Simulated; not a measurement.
# The vacancy V_I in NaI (Fm-3m) at charge −1, part 2 of 2

Wanted: the geometry of V_I at charge −1 in NaI (Fm-3m), and the states that it brings. We take a cell of 54 host atoms with 1 I taken out.

Plane-wave PAW DFT, PBEsol; relaxation and single points of a defect supercell at fixed charge in a uniform background.

So far: Starting point; Geometry, PBEsol.

### 3. Single point

Level of this step: plane-wave PAW DFT, PBEsol; single point of a charged defect supercell on the structure relaxed with PBEsol; PAW set soft_1.

The relaxed structure is kept and the sampling changed to a 2×2×2 shifted mesh. This run also reports how far each state near the gap is spread.

The sampling is now a 2×2×2 shifted mesh.

File qm1.point/input.yaml:

```yaml
crystal:
  checkpoint: "../qm1.relax.run"
  host: checkpoint
total_charge: -1
basis:
  ecutwfc: 420
  xc_grid: 2
hamiltonian:
  xc: pbesol
  pseudopotentials: { kind: paw, paw: { folder: soft_1 }, xc_functional: pbe }
kpoints:
  mp_grid: { grid: [2, 2, 2], shift: [0.5, 0.5, 0.5] }
scf:
  occupations: { method: fermi_dirac, width: 0.01 }
  max_iter: 60
output:
  forces: true
  eigenvalues: true
  charged_corrections:
    epsilon: 3.48
    static_epsilon: 7.34
    defect_position: [0.5, 0.5, 0.5]
  eigenstates: { localisation: true }
  populations: true
  band_densities: [{ bands: [v1, v1] }, { bands: [c1, c1] }]
  write_density: true
  write_potential: true
  volumetric_format: npy
checkpoint:
  read: "../qm1.relax.run"
  write: "../qm1.point.run"
  compress: false
  write_wavefunctions: false
  write_every: 100000
```

The run is started by

```console
dft run input.yaml --threads 4 --pin off --max-ram 15073MiB --backend cpu --events-out ev --progress --plain --runs-dir out
```

Numbers of over 12 decimals in the logs are rounded to 6 here.

The program printed:

```text
[...]
crystal.checkpoint: the structure is that of <dir>, a `relax` run, at its step 5: its result, under pbesol at a charge of -1 e; 53 atoms read, 0 with a starting moment; crystal.structure_sha256 for this input is
[...]
Crystal: 53 atoms, lattice volume = 1771.634 Å³
Basis set: ecut = 420 eV, 34621 PW (Γ), exchange–correlation on 192×192×192 points (8 copies of the dense FFT grid, shifted against one another)
Bands: 412, of which v1, the nominal top of the filled ones, is band 343 counted from 1 (342 counted from 0)
Symmetry: 1 space group operations
[...]
k-points: 4 of 8 (time reversal used)
[...]
Stability of the state it starts from, as read at its close in the unpolarized treatment: not read negative (Ritz values of 1 − χ₀K, real part plus size of imaginary part, from 1.1 to 1.5, by its mixing steps under no symmetry)
[...]
iter 1 solved again at ethr=4.42e-6 eV; its pass at ethr=3.10e-3 eV (dr2=3.03e-2 eV) is discarded
[...]
SCF iter   7: F=-233149.003913 eV  HF=-233149.003913 eV  |F-HF|=1.75e-9  |Δ(HF+E_count)|=   3.89e-8  Δρ=6.91e-7  dr2=8.71e-9  ethr=1.46e-11  ⟨swp⟩=19.5  Hψ=13435  notcnv=0
SCF 1 converged in 7 iterations: F = -233149.003913 eV  dr2 = 8.71e-9
[...]
SCF converged after 7 iterations
Free energy (F): -233149.003913 eV
[...]
Internal energy: -233149.003913 eV  (E = F + TS)
E sigma→0 (E₀):  -233149.003913 eV
Fermi energy:    6.594025 eV
[...]
--- Forces (eV/Å), atoms counted from 1 ---
  atom   1  Na     0.00089899    -0.00022989    -0.00015148
  atom   2  I      0.00052118     0.00061226    -0.00027597
  [... 9 atoms left out ...]
  atom  12  I      0.01632836     0.00005692    -0.01575677
  [... 11 atoms left out ...]
  atom  24  I     -0.00000457     0.01603479    -0.01567041
  [... 3 atoms left out ...]
  atom  28  Na    -0.00661300    -0.00589700     0.05361713
  atom  29  I      0.01037651     0.01101175    -0.00146437
  [... 2 atoms left out ...]
  atom  32  Na    -0.00487710     0.05308086    -0.00754861
  [... 1 atom left out ...]
  atom  34  Na    -0.05140483     0.00660440     0.00673426
  [... 4 atoms left out ...]
  atom  39  I     -0.01678424     0.01525429     0.00058353
  [... 4 atoms left out ...]
  atom  44  Na     0.05376844    -0.00566969    -0.00767269
  [... 1 atom left out ...]
  atom  46  Na     0.00678801    -0.05247374     0.00556755
  [... 3 atoms left out ...]
  atom  50  Na     0.00720033     0.00722389    -0.05355955
  [... 3 atoms left out ...]
  max |Σ_I F_I| component: 1.31e-6 eV/Å
--- Charged-cell corrections in eV (Makov–Payne, q = -1.000 e, ε = 3.480 of the electrons, 7.340 with the ions) ---
[...]
E_corr1          = +0.493845  (monopole, q²α_M/2εL)
  F Makov-Payne    = n/a  (the rows are of the electrons' constant alone; dft place-levels tells what screens the charge)
[...]
--- Band table (eV) ---
[...]
[... further k-points left out ...]
--- Löwdin populations: 53 sites ---
  site symbol       q [e]
     0     Na      8.3961
     1      I     17.5753
  [... 9 atoms left out ...]
    11      I     17.5825
  [... 11 atoms left out ...]
    23      I     17.5825
  [... 3 atoms left out ...]
    27     Na      8.5333
    28      I     17.5824
  [... 2 atoms left out ...]
    31     Na      8.5355
  [... 1 atom left out ...]
    33     Na      8.5381
  [... 4 atoms left out ...]
    38      I     17.5825
  [... 4 atoms left out ...]
    43     Na      8.5353
  [... 1 atom left out ...]
    45     Na      8.5363
  [... 3 atoms left out ...]
    49     Na      8.5332
  [... 3 atoms left out ...]
  spilling = 0.002053 (of n_electrons = 686.000000)
--- Band densities, each state counted as filled ---
  window                                       electrons  max residual (eV)  cut levels
  bands: [v1, v1]                               2.000000             1.9e-9           0
  bands: [c1, c1]                               2.000000             1.7e-4           0
```

Elapsed: 4.8 min, on 4 threads of Arm Neoverse V1, shared host; peak memory 11 GiB; 18 min of CPU time.

In the SCF lines HF is the Harris–Foulkes energy and dr2 the Hartree energy of the density residual, in eV; the loop may stop once dr2 is under the threshold and the program's other checks hold. Hψ counts applications of the Hamiltonian.

Under PBEsol at a 2×2×2 shifted mesh the largest force component on this structure is 0.05 eV/Å.

States next to the filling edge at the first k-point, on the run's own zero (eigenstates.tsv). The participation number counts the atoms that a state is spread over, of 53; bands count from 0.

| spin | band | energy (eV) | occupation | participation | largest share on | share |
| --- | --- | --- | --- | --- | --- | --- |
| both | 337 | 2.786 | 2.00 | 27.3 | I16 | 0.04 |
| both | 338 | 2.878 | 2.00 | 17.6 | I6 | 0.12 |
| both | 339 | 2.880 | 2.00 | 17.2 | I37 | 0.11 |
| both | 340 | 2.990 | 2.00 | 24.6 | I49 | 0.07 |
| both | 341 | 2.990 | 2.00 | 24.5 | I18 | 0.07 |
| both | 342 | 5.913 | 2.00 | 11.2 | Na34 | 0.12 |
| both | 343 | 7.086 | 0.00 | 50.0 | Na27 | 0.03 |
| both | 344 | 7.652 | 0.00 | 31.2 | Na28 | 0.06 |
| both | 345 | 7.877 | 0.00 | 26.2 | Na28 | 0.10 |
| both | 346 | 7.878 | 0.00 | 26.4 | Na44 | 0.08 |
| both | 347 | 7.959 | 0.00 | 36.8 | Na27 | 0.06 |

Under PBEsol at the first k-point of a 2×2×2 shifted mesh, the highest filled state is spread over 11 of 53 atoms, and the lowest empty one, 1.17 eV above it, is spread over 50 of 53 atoms.

Löwdin populations of the atoms near the centre, and their excess over far atoms of the same element, which can also hold differences between inequivalent host sites (the log counts sites from 0):

| atom | distance from the centre (Å) | electrons | excess |
| --- | --- | --- | --- |
| Na34 | 2.75 | 8.538 | 0.144 |
| Na46 | 2.76 | 8.536 | 0.142 |
| Na32 | 2.77 | 8.536 | 0.141 |
| Na44 | 2.77 | 8.535 | 0.141 |
| Na28 | 2.78 | 8.533 | 0.139 |
| Na50 | 2.78 | 8.533 | 0.139 |
| I12 | 4.55 | 17.583 | 0.004 |
| I24 | 4.55 | 17.582 | 0.004 |

Smooth density of the highest filled band in the ac plane at fractional y = 0.500, through the centre, with atoms of I within 0.45 Å of it.

Ten steps, logarithmic in the rise over the least value, from '0' (0.00 × 1e-2 Å⁻³) to '9' (4.11 × 1e-2 Å⁻³), each cell a mean:
```
33433210000000123443332210000000011223
34454310000000013455432211000000000112
23444421100000011245443210000011000011
11223542431000024345322110000010010000
00001146652001113566322000000011011000
00000245542123332235553100000000000000
00000012212355665542221100000000000000
00000000134567777776543100000000000000
10000000245678888888776431000000111111
22211221135678999999987653112210222222
34432244324678999999998875314530244333
34454546532578899999999987523564555543
33444433552357899999999988652355244544
33333311442135788999999988764124421333
22222210121013567889999988765311110012
11111100000001345678888887764310000000
00000000000000012346677776543100000000
00000000000000023332345554321333200000
00001110000000024565421222114565420000
00001101100000001035543000013555211000
10000001100001123345223100001330553321
21100001100001123455421000000001245543
32210000000001123344442100000000234443
33221100000001123333333210000000123333
```
Columns run along a (13.6 Å), rows up along c (13.6 Å). Atoms in or near the plane, at fractional coordinates: I at (0.17, 0.17), I at (0.17, 0.50), I at (0.17, 0.83), I at (0.50, 0.16), I at (0.50, 0.83), I at (0.84, 0.16), I at (0.84, 0.50), I at (0.83, 0.83).

Smooth density of the lowest empty band in the ac plane at fractional y = 0.500, through the centre, with atoms of I within 0.45 Å of it.

Ten even steps from '0' (-1.40 × 1e-3 Å⁻³) to '9' (7.08 × 1e-3 Å⁻³), each cell a mean:
```
55433222222222211222222222222222234455
44332222222222222332222222212222223344
32235554222222224444432222212444422233
22235202632222224422442222222320243222
22224523531233222342233222222232134212
22222344422344432222322122222222333212
22222221223566654322111122222222211112
22222222345789887543222222222222222222
22222222346799998754322222222222222222
21223322235689998765433222211222222222
22234443223567777655443332212334432222
22234223322345555554445443221322344222
22224532321223444445556665432234334322
22222343321122233445677887653223444222
22222222211122223345678999865322222212
22222222222222222234678999875432222222
22212222222222211223456788754322222222
22122222222222211111234565532222222222
22234333222222222333222343322455532222
22235202322222223422432223222540153222
33223422331222223442353222222353255222
44322234431122222234443222222223444223
55433222221122222222222122222222222344
55543322222222222222222222222222233455
```
Columns run along a (13.6 Å), rows up along c (13.6 Å). Atoms in or near the plane, at fractional coordinates: I at (0.17, 0.17), I at (0.17, 0.50), I at (0.17, 0.83), I at (0.50, 0.16), I at (0.50, 0.83), I at (0.84, 0.16), I at (0.84, 0.50), I at (0.83, 0.83).

Electrostatic potential energy in the ac plane at fractional y = 0.500, through the centre, with atoms of I within 0.45 Å of it. With pseudopotentials it is smooth inside the atoms' cores, unlike the true potential.

Values in eV, 13 rows by 16 columns, each cell a mean:
```
  8   4   4   8   8   8   6   3   7   8   8   7   4   6   8   8
  7 -16 -19 -10   7   8  -2 -25 -16   4   8   5 -24 -17  -2   8
  8   0 -16 -26   2   8   6 -15 -20 -11   8   8  -9 -16 -22   6
  8   8   5   0   6   8   8   7   1   4   8   8   8   3   1   7
  8   7   8   8   8   8   8   8   8   8   8   8   7   8   8   8
  7 -10 -17   0   8   8   9   9   9   8   8   6 -16 -14   4   8
  8  -8 -13 -22   4   8   9   9   9   9   8   7 -16 -10 -19   7
  8   7  -4 -13   4   8   8   9   9   9   8   8   6  -8 -10   6
  8   8   8   8   8   8   8   8   8   8   8   8   8   8   8   8
  7  -2  -6   6   8   8   3  -7   3   8   8   6  -5  -1   7   8
  8 -13 -15 -18   6   8  -1 -22 -17  -1   8   6 -23 -13 -11   8
  8   5 -13 -23   1   8   7  -8 -21  -9   8   8   0 -17 -20   6
  8   8   8   6   7   8   8   8   7   7   8   8   8   7   6   8
```
Columns run along a (13.6 Å; values clipped at the 3rd and 97th percentile), rows up along c (13.6 Å). Atoms in or near the plane, at fractional coordinates: I at (0.17, 0.17), I at (0.17, 0.50), I at (0.17, 0.83), I at (0.50, 0.16), I at (0.50, 0.83), I at (0.84, 0.16), I at (0.84, 0.50), I at (0.83, 0.83).

From the caveats of place-levels on the PBEsol run of this state at a 2×2×2 shifted mesh, each cut to its opening words:

- charge −1: its alignment with the host at atomic sites is doubtful: the cell is too small to show whether the defect's potential has decayed: take a larger one

### 4. Summary of results

| Item | Value |
| --- | --- |
| charge | −1 |
| total moment | none, the run has no spin polarisation |
| energy gained in the first finished relaxation of this state as set up | 0.38 eV, from the randomly displaced start |
| largest displacement from the ideal sites | 0.45 Å |
| atoms nearest to the centre | Na 2.75, Na 2.76, Na 2.77, Na 2.77, Na 2.78, Na 2.78 Å |
| correction by place-levels, image charge and alignment (PBEsol) | 0.45 eV |
| highest filled state at the first k-point | spread over 11 of 53 atoms |
| lowest empty state at the first k-point | 1.17 eV above it, spread over 50 of 53 atoms |

What this shows: At charge −1 the cell relaxes by 0.38 eV from its start (a figure that depends in part on that start) in its first finished relaxation; after the last one (PBEsol) atoms stand up to 0.45 Å from the ideal sites; at the first k-point the highest filled state is spread over 11 of 53 atoms and the lowest empty one lies 1.17 eV above it. place-levels (PBEsol) holds charge −1 at 0 μB, and puts (0/−1) at 3.51 eV above the valence top, with a gap of 3.59 eV. The energy fell by 0.375 eV from the randomly displaced start; against the sites as typed, Na34 ends farthest off, by 0.45 Å, once the mean shift is taken out. Against a neutral run at the same places, place-levels reads the difference in charge as narrow (1.01 Å where it is widest against the cell, wide from 1.92 Å); the carrier so read can be that of either run. Keep in mind: PBEsol makes the gap too small and tends to spread out bound carriers; spin–orbit coupling, which can matter with heavy atoms, is left out.

[Logs are printed without paths, hosts, clocks, repeated set-up lines and the standing remarks that a program may print on its own settings, such as how far it seeks lower states.]

[Hosts, paths, dates, database ids (printed as entryN), source tags and the programs' standing remarks are cut or masked in the printed files.]

[A defect's name tells the site on which it was built; relaxed atoms can leave that site.]

[For some hosts the program warned that the k-mesh of the response run may be too coarse for force constants and the static dielectric constant; such warnings are not shown here.]
